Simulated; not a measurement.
# V_C-V_C (−2) in a 128-atom cell of C (Fd-3m), part 2 of 2

One charge state (−2) of a complex in C (Fd-3m), run in a cell of 128 host atoms with 2 C taken out.

Plane-wave PAW DFT, PBEsol; relaxation and single points of a defect supercell at fixed charge in a uniform background.

So far: Starting point; Relaxing the atoms, PBEsol.

## (3) Single point

Level of this step: plane-wave PAW DFT, PBEsol; single point of a charged defect supercell on the structure relaxed with PBEsol; PAW set soft_1.

Defect states can disperse in a cell of this size, so the energy is taken again at a 2×2×2 shifted mesh, on the relaxed structure. This run also reports how far each state near the gap is spread.

The sampling is now a 2×2×2 shifted mesh.

Contents of qm2.point/input.yaml:

```yaml
crystal:
  checkpoint: "../qm2.relax.run"
  host: checkpoint
total_charge: -2
basis:
  ecutwfc: 420
  xc_grid: 2
hamiltonian:
  xc: pbesol
  pseudopotentials: { kind: paw, paw: { folder: soft_1 }, xc_functional: pbe }
kpoints:
  mp_grid: { grid: [2, 2, 2], shift: [0.5, 0.5, 0.5] }
scf:
  occupations: { method: fermi_dirac, width: 0.01 }
  max_iter: 100
output:
  forces: true
  eigenvalues: true
  charged_corrections:
    epsilon: 5.87
    static_epsilon: 5.87
    defect_position: [0.40625, 0.53125, 0.53125]
  eigenstates: { localisation: true }
  populations: true
checkpoint:
  read: "../qm2.relax.run"
  write: "../qm2.point.run"
  compress: false
  write_wavefunctions: false
  write_every: 100000
```

The run is started by

```sh
dft run input.yaml --threads 4 --pin off --max-ram 15073MiB --backend cpu --events-out ev --progress --plain --runs-dir out
```

Numbers of over 12 decimals in the logs are rounded to 6 here.

Log:

```text
[...]
crystal.checkpoint: the structure is that of <dir>, a `relax` run, at its step 5: its result, under pbesol at a charge of -2 e; 126 atoms read, 0 with a starting moment; crystal.structure_sha256 for this input is
[...]
Crystal: 126 atoms, lattice volume = 718.100 Å³
Basis set: ecut = 420 eV, 14163 PW (Γ), exchange–correlation on 144×144×144 points (8 copies of the dense FFT grid, shifted against one another)
Bands: 379, of which v1, the nominal top of the filled ones, is band 253 counted from 1 (252 counted from 0)
Symmetry: 1 space group operations
[...]
k-points: 4 of 8 (time reversal used)
[...]
Stability of the state it starts from, as read at its close in the unpolarized treatment: not read negative (Ritz values of 1 − χ₀K, real part plus size of imaginary part, from 1.2 to 1.4, by its mixing steps under no symmetry)
[...]
iter 1 solved again at ethr=7.31e-6 eV; its pass at ethr=3.10e-3 eV (dr2=3.70e-2 eV) is discarded
[...]
SCF iter   7: F=-31041.160241 eV  HF=-31041.160241 eV  |F-HF|=8.69e-10  |Δ(HF+E_count)|=   1.98e-8  Δρ=4.71e-7  dr2=1.73e-9  ethr=1.98e-11  ⟨swp⟩=2.2  Hψ=3460  notcnv=0
SCF 1 converged in 7 iterations: F = -31041.160241 eV  dr2 = 1.73e-9
[...]
SCF converged after 7 iterations
Free energy (F): -31041.160241 eV
[...]
Internal energy: -31041.159071 eV  (E = F + TS)
E sigma→0 (E₀):  -31041.159656 eV
Entropy (-TS):   -0.001170 eV (-0.009 meV/atom)
Fermi energy:    15.467872 eV
[...]
--- Forces (eV/Å), atoms counted from 1 ---
  atom   1  C      0.02038950     0.03696128     0.03753345
  atom   2  C     -0.02061538    -0.01956849    -0.02157198
  [... 43 atoms left out ...]
  atom  46  C      0.00858410    -0.00336390    -0.00349022
  [... 5 atoms left out ...]
  atom  52  C      0.00199105    -0.00514202    -0.00114089
  atom  53  C      0.03828213     0.08353409     0.08077298
  atom  54  C     -0.28837792     0.05914966     0.37471445
  [... 5 atoms left out ...]
  atom  60  C     -0.29326185     0.37610717     0.04897892
  [... 16 atoms left out ...]
  atom  77  C      0.29290835    -0.37292114    -0.05518832
  [... 5 atoms left out ...]
  atom  83  C      0.29111604    -0.04970422    -0.37976727
  atom  84  C     -0.03776590    -0.07672729    -0.07741679
  atom  85  C     -0.00903220     0.00319223    -0.00163870
  [... 5 atoms left out ...]
  atom  91  C     -0.00744833     0.00035375     0.00546760
  [... 35 atoms left out ...]
  max |Σ_I F_I| component: 1.56e-5 eV/Å
--- Charged-cell corrections in eV (Makov–Payne, q = -2.000 e, ε = 5.870) ---
[...]
E_corr1          = +1.582420  (monopole, q²α_M/2εL)
[...]
--- Band table (eV) ---
[...]
[... further k-points left out ...]
--- Löwdin populations: 126 sites ---
  site symbol       q [e]
     0      C      3.9973
     1      C      3.9972
  [... 43 atoms left out ...]
    45      C      3.9805
  [... 5 atoms left out ...]
    51      C      3.9805
    52      C      4.1235
    53      C      4.1318
  [... 5 atoms left out ...]
    59      C      4.1318
  [... 16 atoms left out ...]
    76      C      4.1318
  [... 5 atoms left out ...]
    82      C      4.1318
    83      C      4.1235
    84      C      3.9805
  [... 5 atoms left out ...]
    90      C      3.9805
  [... 35 atoms left out ...]
  spilling = 0.003586 (of n_electrons = 506.000000)
```

The job ended after 1.7 min (4 threads of Arm Neoverse V2, shared host; peak memory 4.9 GiB).

Reading the cycles: dr2 is the Hartree energy of the density residual (eV), the measure of convergence; HF is the Harris–Foulkes estimate of the energy, which meets the free energy F at convergence.

Under PBEsol at a 2×2×2 shifted mesh the largest force component on this structure is 0.38 eV/Å, so it isn't at rest in these settings.

From eigenstates.tsv, first k-point; energies on the run's zero. The participation number counts the atoms that a state is spread over, of 126; bands count from 0.

| spin | band | energy (eV) | occupation | participation | largest share on | share |
| --- | --- | --- | --- | --- | --- | --- |
| both | 247 | 12.187 | 2.00 | 114.0 | C84 | 0.01 |
| both | 248 | 12.663 | 2.00 | 117.2 | C44 | 0.01 |
| both | 249 | 12.907 | 2.00 | 21.5 | C54 | 0.09 |
| both | 250 | 12.927 | 2.00 | 81.5 | C84 | 0.03 |
| both | 251 | 14.972 | 2.00 | 10.5 | C53 | 0.20 |
| both | 252 | 15.080 | 2.00 | 10.9 | C83 | 0.15 |
| both | 253 | 15.719 | 0.00 | 10.3 | C53 | 0.20 |
| both | 254 | 16.023 | 0.00 | 9.9 | C54 | 0.16 |
| both | 255 | 17.733 | 0.00 | 115.4 | C125 | 0.01 |
| both | 256 | 17.752 | 0.00 | 110.8 | C14 | 0.01 |
| both | 257 | 17.761 | 0.00 | 115.7 | C43 | 0.01 |

Under PBEsol at the first k-point of a 2×2×2 shifted mesh, the highest filled state is spread over 11 of 126 atoms, and the lowest empty one, 0.64 eV above it, is spread over 10 of 126 atoms.

Löwdin populations of the atoms near the centre, and their excess over far atoms of the same element, which can also hold differences between inequivalent host sites (the log counts sites from 0):

| atom | distance from the centre (Å) | electrons | excess |
| --- | --- | --- | --- |
| C84 | 1.99 | 4.124 | 0.126 |
| C53 | 1.99 | 4.124 | 0.126 |
| C83 | 2.00 | 4.132 | 0.134 |
| C77 | 2.00 | 4.132 | 0.134 |
| C60 | 2.00 | 4.132 | 0.134 |
| C54 | 2.01 | 4.132 | 0.134 |
| C91 | 2.60 | 3.980 | -0.017 |
| C85 | 2.61 | 3.980 | -0.017 |

From the caveats of place-levels on the PBEsol run of this state at a 2×2×2 shifted mesh, each cut to its opening words:

- charge −2: it parts from the run at its places by a charge that spreads by about 1.5 Å along one vector (1.4 Å or more is wide), by its potential at epsilon 5.87, taken [...]

## (4) Outcome

```yaml
charge: −2
total_moment: none, the run has no spin polarisation
energy_gained_in_the_first_finished_relaxation_of_this_state_as_set_up: 6.84 eV, from the randomly displaced start
largest_displacement_from_the_ideal_sites: 0.08 Å
atoms_nearest_to_the_centre: C 1.99, C 1.99, C 2.00, C 2.00, C 2.00, C 2.01 Å
highest_filled_state_at_the_first_k_point: spread over 11 of 126 atoms
lowest_empty_state_at_the_first_k_point: 0.64 eV above it, spread over 10 of 126 atoms
```

**Reading.** At charge −2 the cell relaxes by 6.84 eV from its start (a figure that depends in part on that start) in its first finished relaxation; after the last one (PBEsol) atoms stand up to 0.08 Å from the ideal sites; at the first k-point the highest filled state is spread over 11 of 126 atoms and the lowest empty one lies 0.64 eV above it. place-levels (PBEsol) holds charge −2 at 0 μB (lowest) and 2 μB (0.11 eV over the lowest), and puts (−1/−2) at 2.98 eV above the valence top, with a gap of 4.02 eV. The energy fell by 6.843 eV from the randomly displaced start; against the sites as typed, C60 ends farthest off, by 0.08 Å, once the mean shift is taken out. Against a neutral run at the same places, place-levels reads the difference in charge as wide (1.47 Å where it is widest against the cell, wide from 1.42 Å); the carrier so read can be that of either run. Limits: PBEsol makes the gap too small and tends to spread out bound carriers; force components of up to 0.38 eV/Å remain in a run at the final settings.

[Logs are printed without paths, hosts, clocks, repeated set-up lines and the standing remarks that a program may print on its own settings, such as how far it seeks lower states.]

[Hosts, paths, dates, database ids (printed as entryN), source tags and the programs' standing remarks are cut or masked in the printed files.]

[A defect's name tells the site on which it was built; relaxed atoms can leave that site.]

[For some hosts the program warned that the k-mesh of the response run may be too coarse for force constants and the static dielectric constant; such warnings are not shown here.]
